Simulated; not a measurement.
# Angle-resolved view of monolayer GaS, strain +4 %

Aim: the bands that angle-resolved photoemission would see on monolayer GaS, strain +4 %, and the vacuum level.

Main program and level: unnamed code; DFT, PBEsol, plane-wave PAW, scalar-relativistic; PAW set soft_1.

This is a report of a sequence of runs, with most program output left out.

### Step 1. Starting point

Symmetry: P6_3/mmc, No. 194, hexagonal system. Conventional cell: a = 3.585 Å, b = 3.585 Å, c = 15.500 Å, α = 90.00°, β = 90.00°, γ = 120.00°. Nearest to Ga lie 3 S at 2.34 Å and 1 Ga at 2.48 Å. Nearest to S lie 3 Ga at 2.34 Å. Farther neighbours and most contacts between anions are not listed.

### Step 2. The crystal that the slab is cut from

The crystal itself, as given and without relaxation, is the reference for what the surface changes.

Input file input.yaml:

```yaml
crystal:
  lattice:
    - [3.585, 0.0, 0.0]
    - [-1.7925, 3.1047010726, 0.0]
    - [0.0, 0.0, 15.5]
  atoms:
    - { symbol: Ga, position: [0.6666666667, 0.3333333333, 0.83] }
    - { symbol: Ga, position: [0.3333333333, 0.6666666667, 0.33] }
    - { symbol: Ga, position: [0.6666666667, 0.3333333333, 0.67] }
    - { symbol: Ga, position: [0.3333333333, 0.6666666667, 0.17] }
    - { symbol: S, position: [0.6666666667, 0.3333333333, 0.4] }
    - { symbol: S, position: [0.3333333333, 0.6666666667, 0.9] }
    - { symbol: S, position: [0.6666666667, 0.3333333333, 0.1] }
    - { symbol: S, position: [0.3333333333, 0.6666666667, 0.6] }
kpoints:
  mp_grid: { grid: [12, 12, 2] }
scf:
  occupations: { method: fermi_dirac, width: 0.02 }
  n_extra_bands: 12
hamiltonian:
  xc: pbesol
  pseudopotentials: { kind: paw, paw: { folder: soft_1 }, xc_functional: pbe }
output:
  forces: true
  stress: true
  dos:
    projected: true
    de: 0.05
    e_range: [-30, 12]
    nscf_kmesh: { grid: [12, 12, 4] }
```

Started as:

```bash
dft run input.yaml --threads 4 --pin off --max-ram 11264MiB --backend cpu --events-out ev --progress --plain --runs-dir out
```

Run time: 9.5 s. Hardware: 4 threads of Arm Neoverse V2, shared host; peak memory 0.62 GiB; 37 s of CPU time.

This step gave:

* free energy: -18517.6465 eV
* Fermi energy: 6.982 eV
* symmetry operations: 24
* pressure: -0.8378 GPa
* gap on the k-mesh: 1.463 eV
* zero of energy: valence-band maximum
* share of occupied states in no projected shell: 0.0029 of the occupied states in the window

The DOS has structure finer than the step of the table below, so its rows give means over 1 eV, whole bins alone (the curve runs from -16.6 to 5.40 eV). Peaks (eV: height): total -14.7: 109; S 3p -6.5: 3.44, -4.2: 4.20, -2.3: 7.45, 2.9: 2.38; Ga 4p -4.2: 1.94, 2.2: 2.41, 4.4: 4.10, 5.1: 6.90; S 3s -15.1: 4.06, -12.4: 5.56, -6.6: 0.915; Ga 4s -7.3: 3.19, -6.6: 3.34, 2.9: 3.01, 5.1: 0.493.

DOS against E, zero at the valence-band maximum; means over each step; values in states/eV/cell:

```csv
E (eV),total,S 3p,Ga 4p,S 3s,Ga 4s,Ga 3d
-16,0,0,0,0,0,0
-15,38.4,0.109,0.207,0.770,0.0776,37.2
-14,2.71,0.0214,0.167,0.566,0.216,1.73
-13,3.76,0.0693,0.728,2.12,0.352,0.487
-12,3.12,0.0231,0.557,2.05,0.0938,0.391
-11,0,0,0,0,0,0
-10,0,0,0,0,0,0
-9,0,0,0,0,0,0
-8,0.139,0.0563,0.00848,0.00229,0.0699,4.7e-4
-7,4.50,1.64,0.562,0.325,1.93,0.0167
-6,1.93,0.915,0.264,0.143,0.582,0.00803
-5,1.36,0.777,0.198,0.114,0.255,0.00695
-4,5.01,3.19,1.32,0.162,0.279,0.0210
-3,6.99,5.31,1.33,0.123,0.146,0.0348
-2,5.57,4.06,1.14,0.0831,0.220,0.0265
-1,2.22,1.38,0.566,0.0251,0.201,0.00640
0,0.285,0.204,0.0532,0.00305,0.0193,9.9e-4
1,0.00792,0.00178,0.00397,0.00108,5.4e-4,0
2,3.40,1.01,1.30,0.236,0.585,0.00822
3,4.57,1.38,0.986,0.241,1.66,0.00429
4,4.05,0.596,2.18,0.267,0.218,0.00373
```

Simulated valence spectra by photon energy, shown to 13 eV, since a deeper line would dwarf them at some energies; the 100 % can be that line's tail at the edge; this run's widths, added to any smearing of the DOS itself: Gaussian 0.2 eV, Lorentzian 0.1 eV plus 0.05 an eV of depth. The intensity by binding energy, zero at the valence-band maximum; values in % of the maximum within 13 eV:

```csv
binding energy (eV),21.2 eV,40.8 eV,250 eV,1486.7 eV,8047.8 eV
-1,0.848,1.32,1.30,1.12,0.656
0,3.62,3.38,2.43,2.47,1.76
1,32.2,24.0,12.8,16.7,15.6
2,60.2,43.0,22.9,27.4,20.0
3,85.5,60.7,32.2,37.0,23.2
4,54.9,42.9,22.3,30.0,26.6
5,15.3,16.3,9.24,13.5,17.3
6,15.7,19.7,10.9,18.4,29.5
7,20.0,30.5,15.6,32.1,61.2
8,3.45,8.28,7.33,8.47,10.9
9,0.996,6.77,8.13,6.75,4.52
10,0.534,9.36,11.7,9.34,5.22
11,0.346,17.0,19.8,17.0,10.8
12,-,63.0,53.1,62.7,61.0
```

Recipe: projected DOS times atomic cross section and asymmetry factor (unpolarised light, 90° from the beam), occupied states only, Fermi edge at 20 K, a Lorentzian width of 0.1 eV growing by 0.05 eV per eV of binding energy, and a resolution of 0.2 eV. Curves are cut 10 eV under the photon energy, above any shell that the free atom's threshold puts out of reach, or at the lower edge of the window: 11.2 eV at 21.2 eV, 16.6 eV at 40.8 eV, 16.6 eV at 250 eV, 16.6 eV at 1486.7 eV and 16.6 eV at 8047.8 eV. Matrix elements of the solid and inelastic losses aren't modelled, nor non-dipole terms, which matter above 3 keV.

Share of each shell in the spectrum's area (%), by photon energy:

```csv
shell,21.2 eV,40.8 eV,250 eV,1486.7 eV,8047.8 eV
Ga 4s,0.2,2.2,0.5,4.1,28.5
Ga 4p,9.2,1.5,0.4,2.2,4.5
Ga 3d,0.0,74.1,92.0,77.6,24.9
S 3s,0.0,10.0,2.1,10.0,37.8
S 3p,90.6,12.2,4.9,6.1,4.3
```

Cross sections used, in Mb an electron:

```csv
shell,21.2 eV,40.8 eV,250 eV,1486.7 eV,8047.8 eV
Ga 4s,0.0091,0.067,0.011,5.8e-4,1.6e-5
Ga 4p,0.35,0.035,0.0048,2.1e-4,1.9e-6
Ga 3d,-,0.40,0.25,0.0015,2.2e-6
S 3s,-,0.21,0.029,9.8e-4,1.5e-5
S 3p,1.1,0.14,0.026,2.5e-4,8.4e-7
```

### Step 3. Relaxation

System of this step: GaS. The cell holds 4 atoms: 2 S and 2 Ga. Cell: a = 3.728 Å, b = 3.728 Å, c = 19.650 Å, α = 90.0°, β = 90.0°, γ = 120.0°. It derives from GaS. How the cell was made: sheets cut from a layered crystal; 1 sheet; biaxial strain (%): 4. Regions: L1, 1 atom (1 S); L2, 1 atom (1 Ga); L3, 1 atom (1 Ga); rest, 1 atom (1 S). Vacuum lies along c.

The cut or typed positions aren't at rest, and spectra shift with geometry, so the relaxation comes first. A dispersion term is on.

Input file input.yaml:

```yaml
crystal:
  lattice:
    - [3.7284, 0.0, 0.0]
    - [-1.8642, 3.2288891159, 0.0]
    - [0.0, 0.0, 19.65]
  atoms:
    - { symbol: S, position: [0.666666667, 0.333333333, 0.618320611] }
    - { symbol: Ga, position: [0.333333333, 0.666666667, 0.563104326] }
    - { symbol: Ga, position: [0.333333333, 0.666666667, 0.436895674] }
    - { symbol: S, position: [0.666666667, 0.333333333, 0.381679389] }
kpoints:
  mp_grid: { grid: [6, 6, 1] }
scf:
  occupations: { method: fermi_dirac, width: 0.02 }
  n_extra_bands: 8
hamiltonian:
  xc: pbesol
  pseudopotentials: { kind: paw, paw: { folder: soft_1 }, xc_functional: pbe }
  dispersion: d3bj
output:
  forces: true
  write_potential: true
  volumetric_format: []
relax:
  f_tol: 0.03
  max_steps: 45
```

Elapsed: 2.5 s, on 4 threads; peak memory 0.47 GiB; 8.9 s of CPU time.

The steps of the relaxation:

```csv
step,energy less that of the first step (eV),largest force component (eV/Å)
1,0.0000,0.6146
2,-0.0597,0.0145
3,-0.0597,0.0138
```

The run keeps the 12 symmetry operations that it works with, so distortions that break them were not tested.

The atoms that moved most (Å):

```csv
atom,dx,dy,dz,length
S1,0.000,0.000,-0.109,0.109
S4,0.000,0.000,0.109,0.109
Ga3,0.000,0.000,0.026,0.026
Ga2,0.000,0.000,-0.026,0.026
```

The relaxed structure:

```xyz
4
Lattice="3.7284 0.0000 0.0000 -1.8642 3.2289 0.0000 0.0000 0.0000 19.6500" Properties=species:S:1:pos:R:3
S     1.8642    1.0763   12.0408
Ga    0.0000    2.1526   11.0390
Ga    0.0000    2.1526    8.6110
S     1.8642    1.0763    7.6092
```

Numbers from this step:

```yaml
free_energy: -9259.3172 eV
fermi_energy: -0.8800 eV
symmetry_operations: 12
gap_on_the_k_mesh: 1.605 eV
ionisation_potential_upper_face: 6.041 eV
upper_vacuum_level_less_the_lowest_empty_level_kohn_sham_affinity: 4.435 eV
ionisation_potential_lower_face: 6.041 eV
```

The relaxation ends 15 meV an atom lower, with a largest force component of 0.014 eV/Å.

### Step 4. Layer-resolved bands, DOS and potential

The main run: bands along the zone's path, the projected DOS and the planar potential.

Input file input.yaml:

```yaml
crystal:
  lattice:
    - [3.7284000002, 0.0, 0.0]
    - [-1.8642000001, 3.2288891157, 0.0]
    - [0.0, 0.0, 19.65]
  atoms:
    - { symbol: S, position: [0.6666666667, 0.3333333333, 0.6127639718] }
    - { symbol: Ga, position: [0.3333333333, 0.6666666667, 0.5617819742] }
    - { symbol: Ga, position: [0.3333333333, 0.6666666667, 0.4382180258] }
    - { symbol: S, position: [0.6666666667, 0.3333333333, 0.3872360282] }
kpoints:
  mp_grid: { grid: [12, 12, 1] }
scf:
  occupations: { method: fermi_dirac, width: 0.02 }
  n_extra_bands: 8
hamiltonian:
  xc: pbesol
  pseudopotentials: { kind: paw, paw: { folder: soft_1 }, xc_functional: pbe }
output:
  forces: true
  write_potential: true
  volumetric_format: []
  dos:
    projected: true
    de: 0.05
    e_range: [-30, 12]
    method: { smearing: { sigma: 0.12, scheme: gaussian } }
  eigenstates:
    kpoints:
      - [0.33333333, 0.33333333, 0.0]
      - [0.31666667, 0.31666667, 0.0]
      - [0.3, 0.3, 0.0]
      - [0.28333333, 0.28333333, 0.0]
      - [0.26666667, 0.26666667, 0.0]
      - [0.25, 0.25, 0.0]
      # [... 40 more points ...]
      - [0.36666667, 0.26666667, 0.0]
      - [0.35, 0.3, 0.0]
    e_range: [-8.0, 6.0]
    unfold:
      supercell_matrix: [[1, 0, 0], [0, 1, 0], [0, 0, 1]]
      layers:
        axis: 3
        edges: [0.183674, 0.445654, 0.554346, 0.558418, 0.816326]
```

Run time: 8.7 s. Hardware: 4 threads; peak memory 0.56 GiB.

This step gave:

| Property | Result |
| --- | --- |
| free energy | -9258.6786 eV |
| Fermi energy | -0.8695 eV |
| gap on the k-mesh | 1.591 eV |
| share of occupied states in no projected shell | 0.0031 of the occupied states in the window |
| ionisation potential, upper face | 6.028 eV |
| upper vacuum level less the lowest empty level (Kohn–Sham affinity) | 4.437 eV |
| ionisation potential, lower face | 6.028 eV |

A(k,E), total over k along the path and E. Zero: valence-band maximum.

Ten even steps from '_' (0.0 eV⁻¹) to '@' (5.9 eV⁻¹), each cell a mean:
```
....____..::--++++==..______..--++++##**==......::--++......
....::::::::________::==++++--::::::__..::++==++++++--::....
__________..::::::::::______::::____________________________
::::::----++====--::..________..____________________..::::::
::::--::..____..::__..::::::::..==++--..__________::==--::::
__________________::..______..::____..--======--==--________
______________________::::::..____________......____________
____________________________________________________________
____________________________________________________________
______________::::--::::::::::::::::________________________
________..::::______________________..::..__________________
____::::..____________..::..____________..::::........______
++==--....______::++**@@%%@@##++==::________..------======++
::..____..::==**++====______::==--++####**++==--::______..::
__..::....==--..::..__________..::______::::----==++--::..__
____..==**==::--..::::::::::::::..::....::::::::::::::..____
------::______..::______________..::__..____________::------
::::..______....____________________::__________________::::
__________--..________________________::____________________
____..::::______________________________::..________________
::::..____..::::::::::::::::::::::::::::__..::::::::::::::::
..::::::::______________________________::::__________......
```
Columns: k along the path (Å⁻¹) from 0 to 2.66; rows upwards: E (eV) from -6.88 to 5.41.

A(k,E), top over k along the path and E. Zero: valence-band maximum.

Ten even steps from '_' (0.01 eV⁻¹) to '@' (2.77 eV⁻¹), each cell a mean:
```
________..::::====--..________::----++==::______..::--______
____........________..------::......____::----------::..____
____________..::......______....____________________________
::....::::------::::..________..______________________....::
........______..::__..::::::::..--==::..__________::::......
__________________::..______..::____..::----------::________
______________________::::::..______________....____________
____________________________________________________________
____________________________________________________________
______________....::..........::....________________________
__________....______________________......__________________
____....______________..::..____________......______________
----::..________::++**@@%%@@##++==::________..::::::--------
..______..::==**++====______::==--++##****====--..______....
__........==--......__________....______..::----====::....__
____..--++--::::..::::......::::..::......::......::::..____
::----::______..::______________..::__..____________..----::
::::________....____________________..__________________..::
__________::..________________________..____________________
____..::::______________________________....________________
::::..____............________..........__..::::::::::::::::
..........______________________________....____________....
```
Columns: k along the path (Å⁻¹) from 0 to 2.66; rows upwards: E (eV) from -6.88 to 5.41.

A(k,E), middle over k along the path and E. Zero: valence-band maximum.

Ten even steps from '_' (0.01 eV⁻¹) to '@' (1.41 eV⁻¹), each cell a mean:
```
==::____..::--++++==..________--**##@@@@++::::::==****..::==
----++++==--..____..--**%%##++--::::__..--**++******====----
__________..--::::--==..____----____________________________
--::::--==**++++--::__________..______________________::::--
**++**==--..__....____..........--++::..__________::++**++**
..________________..__________..____::--++------====..____..
______________________....________________..::::..__________
____________________________________________________________
____________________________________________________________
______________::----::::::::::----::________________________
________::==--______________________::--::__________________
__..--==..______________________________::----::::::....____
##++::..__________....::..::....____________..::----==++**##
::..______....::......________....::::::::......________..::
__::::::__....____________________________......::--::::..__
______::++--::::__..............__......::==------::..______
__......________..____________________..____________......__
....____________________________________________________....
__________..________________________________________________
____________________________________________________________
..________::==++****++++++++++****++==--__________________..
::::------..__________________________..----__________..::::
```
Columns: k along the path (Å⁻¹) from 0 to 2.66; rows upwards: E (eV) from -6.88 to 5.41.

Peaks of A(k,E) at the labelled points: for each region the eleven nearest the zero at most, each over 6 % of that point's highest, and the highest may be left out; weight and spread sum the levels within three half widths or 0.3 eV, so near peaks share levels. Peaks of the spectral function, the first 40 of 80 rows:

```csv
point,weight on,E (eV),A (1/eV),weight near the peak,rms spread of levels (eV)
K,total,-5.9,6.347,1,0
K,total,-4.36,6.467,1,0
K,total,-3.92,6.325,1,0
K,total,-2.36,6.255,1,0
K,total,-1.62,7.197,2,0.063
K,total,-1.5,7.203,2,0.063
K,total,2.7,6.376,1,0
K,total,3.7,6.401,1,0
K,total,4.92,6.32,1,0
K,top,-5.9,2.841,0.448,0
K,top,-4.36,2.683,0.414,0
K,top,-3.92,2.874,0.455,0
K,top,-2.36,2.328,0.372,0
K,top,-1.62,2.932,0.666,0.06
K,top,-1.5,1.835,0.666,0.06
K,top,2.7,1.36,0.213,0
K,top,3.7,2.273,0.356,0
K,top,4.92,1.349,0.212,0
K,middle,-5.9,0.542,0.085,0
K,middle,-4.36,0.967,0.15,0
K,middle,-3.92,0.468,0.072,0
K,middle,-2.36,1.418,0.226,0
K,middle,-1.5,3.443,0.631,0.046
K,middle,2.7,3.47,0.545,0
K,middle,3.7,1.649,0.256,0
K,middle,4.92,3.5,0.556,0
Γ,total,-5.96,6.141,1,0
Γ,total,-3.12,6.378,1,0
Γ,total,-1.42,14.27,4,0.064
Γ,total,-1.3,14.4,4,0.064
Γ,total,-0.14,6.184,1,0
Γ,total,1.6,6.267,1,0
Γ,total,2.74,6.361,1,0
Γ,total,4.56,12.38,2,0
Γ,top,-5.96,1.236,0.201,0
Γ,top,-3.12,2.57,0.403,0
Γ,top,-1.42,6.663,1.885,0.064
Γ,top,-1.3,6.848,1.885,0.064
Γ,top,-0.14,2.321,0.375,0
Γ,top,1.6,2.746,0.438,0
```

[end of part 1 of 2]

[Logs are printed without paths, hosts, clocks, repeated set-up lines and the standing remarks that a program may print on its own settings, such as how far it seeks lower states.]

[Hosts, paths, dates, database ids (printed as entryN), source tags and the programs' standing remarks are cut or masked in the printed files.]

[Maps of the electrostatic potential energy from the program leave out the sawtooth potential of an applied field or a dipole correction, so their vacuum need not be flat; work functions include it.]
